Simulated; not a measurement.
# CaO (Fm-3m): Mn_Ca, q = −1, part 2 of 2

One charge state (−1) of a substitutional impurity in CaO (Fm-3m), run in a cell of 54 host atoms with 1 Ca taken out and 1 Mn put in.

Plane-wave PAW DFT, r2SCAN; relaxation and single points of a defect supercell at fixed charge in a uniform background.

So far: The starting structure; Relaxing the atoms, r2SCAN.

## Step 3: Single point

Level of this step: plane-wave PAW DFT, r2SCAN; single point of a charged defect supercell on the structure relaxed with r2SCAN; PAW set soft_1.

Defect states can disperse in a cell of this size, so the energy is taken again at a 2×2×2 shifted mesh, on the relaxed structure. This run also reports how far each state near the gap is spread, and the spin density at the nuclei.

The sampling is now a 2×2×2 shifted mesh.

qm1_M2.point/input.yaml

```yaml
crystal:
  checkpoint: "../qm1_M2.relax.run"
  host: checkpoint
total_charge: -1
basis:
  ecutwfc: 500
  xc_grid: 2
hamiltonian:
  xc: r2scan
  pseudopotentials: { kind: paw, paw: { folder: soft_1 } }
kpoints:
  mp_grid: { grid: [2, 2, 2], shift: [0.5, 0.5, 0.5] }
magnetization:
  spin_polarized: true
  initial_magnetization: 2
  spin_locking: { lock_magnetization: hard }
scf:
  occupations: { method: fermi_dirac, width: 0.01 }
  max_iter: 80
output:
  forces: true
  eigenvalues: true
  charged_corrections:
    epsilon: 3.85
    static_epsilon: 16.67
    defect_position: [0.666667, 0.666667, 0.333333]
  eigenstates: { localisation: true }
  populations: true
  efg: {}
checkpoint:
  read: "../qm1_M2.relax.run"
  write: "../qm1_M2.point.run"
  compress: false
  write_wavefunctions: false
  write_every: 100000
```

Command:

```
$ dft run input.yaml --threads 4 --pin off --max-ram 15073MiB --backend cpu --events-out ev --progress --plain --runs-dir out
```

Numbers of over 12 decimals in the logs are rounded to 6 here.

The program printed:

```text
[...]
crystal.checkpoint: the structure is that of <dir>, a `relax` run, at its step 8: its result, under r2scan at a charge of -1 e; 54 atoms read, 1 with a starting moment; crystal.structure_sha256 for this input is
[...]
Crystal: 54 atoms, lattice volume = 744.345 Å³
Basis set: ecut = 500 eV, 18883 PW (Γ), exchange–correlation on 150×150×150 points (8 copies of the dense FFT grid, shifted against one another)
Bands: 274, of which v1, the nominal top of the filled ones, is band 219 counted from 1 (218 counted from 0)
Symmetry: 1 space group operations
[...]
k-points: 4 of 8 (time reversal used)
[...]
Stability of the state it starts from, as read at its close in the collinear treatment: not read, because the mixer in use, unlike msr1, does not test its closes by its own steps (another_mixer); its run was given moments
Starting moments: Σ|m| = 2 μB on 1 of 54 sites; this step starts from the density that it was given
[...]
SCF iter  23: F=-66706.552248 eV  HF=-66706.552248 eV  |F-HF|=1.32e-7  |Δ(HF+E_count)|=   3.01e-6  Δρ=1.78e-6 (↑1.09e-6 ↓1.78e-6)  dr2=1.35e-8  dr2_τ=2.39e-10  dr2_m=4.46e-9  M=2.000 μB ∫|m|=2.734 μB  ethr=3.68e-12  ⟨swp⟩=6.8  Hψ=8710  notcnv=0
SCF 1 converged in 23 iterations: F = -66706.552248 eV  dr2 = 1.35e-8
[...]
this state was not tested for a lower state beside it, because the mixer in use, unlike msr1, does not test its closes by its own steps (another_mixer; see scf.mixing.algorithm and scf.lower_state_search)
SCF converged after 23 iterations
Magnetization: 2.0000 μB (220.0000 up, 218.0000 down)
Absolute magnetization: 2.8719 μB (∫|ρ↑−ρ↓|, with the PAW one-centre terms)
[...]
Per-site moments (μB) at R_I (Å): [(-0.00178781, 0.967792), (0.000146457, 0.982551), (-0.00129832, 0.987978), [... 51 left out ...]
Free energy (F): -66706.552248 eV
[...]
Internal energy: -66706.552248 eV  (E = F + TS)
E sigma→0 (E₀):  -66706.552248 eV
Fermi energy:    11.635344 (↑ 11.152712, ↓ 11.663571) eV
[...]
--- Forces (eV/Å), atoms counted from 1 ---
  atom   1  Ca    -0.00093233     0.01581909    -0.00419008
  atom   2  O     -0.00167453     0.00429908     0.00367629
  [... 25 atoms left out ...]
  atom  28  O      0.01625379     0.01823994    -0.00551258
  [... 3 atoms left out ...]
  atom  32  O      0.01333568     0.00340874     0.01074317
  atom  33  Ca     0.00936530    -0.00730772    -0.01102008
  atom  34  O      0.01794687    -0.01072170    -0.00551793
  [... 9 atoms left out ...]
  atom  44  O     -0.01216497     0.00954106     0.00215980
  [... 1 atom left out ...]
  atom  46  O     -0.00498228     0.00892992    -0.01118332
  [... 2 atoms left out ...]
  atom  49  Ca    -0.01047686    -0.00661273    -0.00264154
  atom  50  O     -0.00982114    -0.01983586     0.00707192
  atom  51  Mn    -0.00944870     0.00371142     0.00308217
  [... 1 atom left out ...]
  atom  53  Ca     0.00803734     0.00360600    -0.00080140
  [... 1 atom left out ...]
  max |Σ_I F_I| component: 6.89e-2 eV/Å
--- PAW observables at the nuclei: V_zz in 10²¹ V/m², potentials from the cell's mean, atoms counted from 1 ---
  [... 54 lines on atoms farther from the defect left out ...]
  atom  28  O  V_zz =    +2.411163   η = 0.1504   by run symmetry: allowed
            electrostatic potential = -624.676961 V   contact ρ = 2155.464442 e/Å³   contact ρ_s (e/Å³): all electrons +0.128804, valence +0.141747
  [... 6 lines on atoms farther from the defect left out ...]
  atom  32  O  V_zz =    +2.036222   η = 0.0591   by run symmetry: allowed
[...]
atom  33  Ca V_zz =    -0.342432   η = 0.7592   by run symmetry: allowed
[...]
atom  34  O  V_zz =    +3.427163   η = 0.0190   by run symmetry: allowed
[...]
atom  44  O  V_zz =    +3.380054   η = 0.0127   by run symmetry: allowed
[...]
atom  46  O  V_zz =    +2.071903   η = 0.0570   by run symmetry: allowed
[...]
atom  49  Ca V_zz =    -0.282111   η = 0.3322   by run symmetry: allowed
[...]
atom  50  O  V_zz =    +2.399382   η = 0.1488   by run symmetry: allowed
[...]
atom  51  Mn V_zz =   +10.321514   η = 0.6781   by run symmetry: allowed
[...]
atom  53  Ca V_zz =    -0.301004   η = 0.3554   by run symmetry: allowed
[...]
--- Charged-cell corrections in eV (Makov–Payne, q = -1.000 e, ε = 3.850 of the electrons, 16.670 with the ions) ---
[...]
E_corr1          = +0.595995  (monopole, q²α_M/2εL)
  F Makov-Payne    = n/a  (the rows are of the electrons' constant alone; dft place-levels tells what screens the charge)
[...]
--- Band table (eV; the first three rows and the last of 8) ---
[...]
[... further k-points left out ...]
--- Löwdin populations: 54 sites ---
  site symbol       q [e]    m [muB]
     0     Ca      8.3382     0.0002
     1      O      7.3708     0.0003
  [... 25 atoms left out ...]
    27      O      7.3287     0.0087
  [... 3 atoms left out ...]
    31      O      7.3344     0.0202
    32     Ca      8.3363    -0.0005
    33      O      7.3129    -0.0064
  [... 9 atoms left out ...]
    43      O      7.3146    -0.0064
  [... 1 atom left out ...]
    45      O      7.3338     0.0205
  [... 2 atoms left out ...]
    48     Ca      8.3360    -0.0004
    49      O      7.3289     0.0087
    50     Mn     14.2933     2.1403
  [... 1 atom left out ...]
    52     Ca      8.3360    -0.0004
  [... 1 atom left out ...]
  spilling = 0.018708 (of n_electrons = 438.000000)
```

It took 7.7 min on 4 threads of Arm Neoverse V2, shared host; peak memory 5.5 GiB; 30 min of CPU time.

Under r2SCAN at a 2×2×2 shifted mesh the largest force component on this structure is 0.02 eV/Å.

States next to the filling edge at the first k-point, on the run's own zero (eigenstates.tsv). The participation number counts the atoms that a state is spread over, of 54; bands count from 0.

| spin | band | energy (eV) | occupation | participation | largest share on | share |
| --- | --- | --- | --- | --- | --- | --- |
| down | 212 | 7.003 | 1.00 | 22.9 | O10 | 0.06 |
| down | 213 | 7.131 | 1.00 | 29.4 | O14 | 0.05 |
| down | 214 | 7.281 | 1.00 | 29.2 | O10 | 0.04 |
| down | 215 | 7.289 | 1.00 | 29.1 | O10 | 0.05 |
| down | 216 | 10.616 | 1.00 | 1.5 | Mn51 | 0.81 |
| down | 217 | 11.325 | 1.00 | 2.2 | Mn51 | 0.68 |
| down | 218 | 12.009 | 0.00 | 29.0 | Mn51 | 0.13 |
| down | 219 | 12.163 | 0.00 | 42.6 | Mn51 | 0.04 |
| down | 220 | 12.252 | 0.00 | 37.2 | Mn51 | 0.07 |
| down | 221 | 12.455 | 0.00 | 28.5 | Mn51 | 0.13 |
| down | 222 | 12.621 | 0.00 | 41.5 | Mn51 | 0.06 |
| up | 214 | 7.276 | 1.00 | 29.3 | O10 | 0.04 |
| up | 215 | 7.280 | 1.00 | 29.3 | O10 | 0.05 |
| up | 216 | 8.921 | 1.00 | 1.4 | Mn51 | 0.85 |
| up | 217 | 9.560 | 1.00 | 1.5 | Mn51 | 0.82 |
| up | 218 | 10.408 | 1.00 | 1.5 | Mn51 | 0.82 |
| up | 219 | 10.413 | 1.00 | 1.4 | Mn51 | 0.84 |
| up | 220 | 12.017 | 0.00 | 5.0 | Mn51 | 0.44 |
| up | 221 | 12.177 | 0.00 | 43.3 | Ca5 | 0.03 |
| up | 222 | 12.204 | 0.00 | 41.3 | Ca5 | 0.04 |
| up | 223 | 12.294 | 0.00 | 9.9 | Mn51 | 0.29 |
| up | 224 | 12.662 | 0.00 | 40.8 | Ca7 | 0.05 |

Under r2SCAN at the first k-point of a 2×2×2 shifted mesh, the highest filled state is spin down, spread over 2 of 54 atoms, and the lowest empty one, 0.68 eV above it, is spin down, spread over 29 of 54 atoms.

Löwdin populations of the atoms near the centre, and their excess over far atoms of the same element, which can also hold differences between inequivalent host sites (the log counts sites from 0):

| atom | distance from the centre (Å) | electrons | excess |
| --- | --- | --- | --- |
| Mn51 | 0.01 | 14.293 | - |
| O34 | 2.34 | 7.313 | -0.057 |
| O44 | 2.35 | 7.315 | -0.056 |
| O28 | 2.45 | 7.329 | -0.042 |
| O50 | 2.45 | 7.329 | -0.041 |
| O32 | 2.47 | 7.334 | -0.036 |
| O46 | 2.49 | 7.334 | -0.036 |
| Ca49 | 3.32 | 8.336 | -0.002 |

The largest moments in the atoms' spheres: Mn51 1.94, O32 0.02, O46 0.02, O28 0.01, O50 0.01, O44 -0.01 μB.

Contact couplings A = (2/3) μ0 ge μB gN μN ρs / (2S h), for each element's most abundant magnetic isotope:

| atom | isotope | distance from the centre (Å) | contact spin density (e/Å³) | A (MHz) |
| --- | --- | --- | --- | --- |
| Mn51 | 55Mn | 0.01 | -1.86 | -152.3 |
| O46 | 17O | 2.49 | 0.278 | -12.5 |
| O32 | 17O | 2.47 | 0.276 | -12.4 |
| O28 | 17O | 2.45 | 0.129 | -5.8 |
| O50 | 17O | 2.45 | 0.129 | -5.8 |
| O34 | 17O | 2.34 | -0.0253 | 1.1 |
| Ca11 | 43Ca | 4.81 | 0.0508 | -1.1 |
| Ca19 | 43Ca | 4.80 | 0.0499 | -1.1 |
| O44 | 17O | 2.35 | -0.0240 | 1.1 |
| Ca1 | 43Ca | 4.80 | 0.0210 | -0.5 |

From the caveats of place-levels on the r2SCAN run of this state at a 2×2×2 shifted mesh, each cut to its opening words:

- charge −1 (2 μB): its alignment with the host at atomic sites is doubtful: the cell is too small to show whether the defect's potential has decayed: take a larger one
- charge −1 (2 μB): flagged: stability check not made

## Step 4: Outcome

| Item | Value |
| --- | --- |
| charge | −1 |
| total moment | 2.00 μB, locked in the input |
| energy over the lowest state of this charge, uncorrected | 1.51 eV |
| energy gained in the first finished relaxation of this state as set up | 0.73 eV, from the randomly displaced start |
| largest displacement from the ideal sites | 0.08 Å |
| neighbours of Mn51 | O 2.34, O 2.36, O 2.45, O 2.45, O 2.47, O 2.48 Å |
| move of Mn51 off its site | 0.01 Å |
| highest filled state at the first k-point | spin down, spread over 2 of 54 atoms |
| lowest empty state at the first k-point | 0.68 eV above it, spin down, spread over 29 of 54 atoms |
| largest moment in an atom's sphere | 1.94 μB on Mn51 |

What this shows: At charge −1 the cell relaxes by 0.73 eV from its start (a figure that depends in part on that start) in its first finished relaxation; after the last one (r2SCAN) atoms stand up to 0.08 Å from the ideal sites; at the first k-point the highest filled state is spread over 2 of 54 atoms and the lowest empty one lies 0.68 eV above it. place-levels (r2SCAN) holds charge −1 at 4 μB (lowest), 2 μB (1.56 eV over the lowest) and 0 μB (2.08 eV over the lowest), and puts (0/−1) at 4.26 eV (with band filling) above the valence top, with a gap of 4.20 eV. Another run of this charge, with another spin or start, lies 1.51 eV lower under r2SCAN at a 2×2×2 shifted mesh, so this is not the ground state. The energy fell by 0.726 eV from the randomly displaced start; against the sites as typed, O32 ends farthest off, by 0.08 Å, once the mean shift is taken out. Keep in mind: r2SCAN makes the gap too small and tends to spread out bound carriers.

[Logs are printed without paths, hosts, clocks, repeated set-up lines and the standing remarks that a program may print on its own settings, such as how far it seeks lower states.]

[Hosts, paths, dates, database ids (printed as entryN), source tags and the programs' standing remarks are cut or masked in the printed files.]

[A defect's name tells the site on which it was built; relaxed atoms can leave that site.]

[For some hosts the program warned that the k-mesh of the response run may be too coarse for force constants and the static dielectric constant; such warnings are not shown here.]
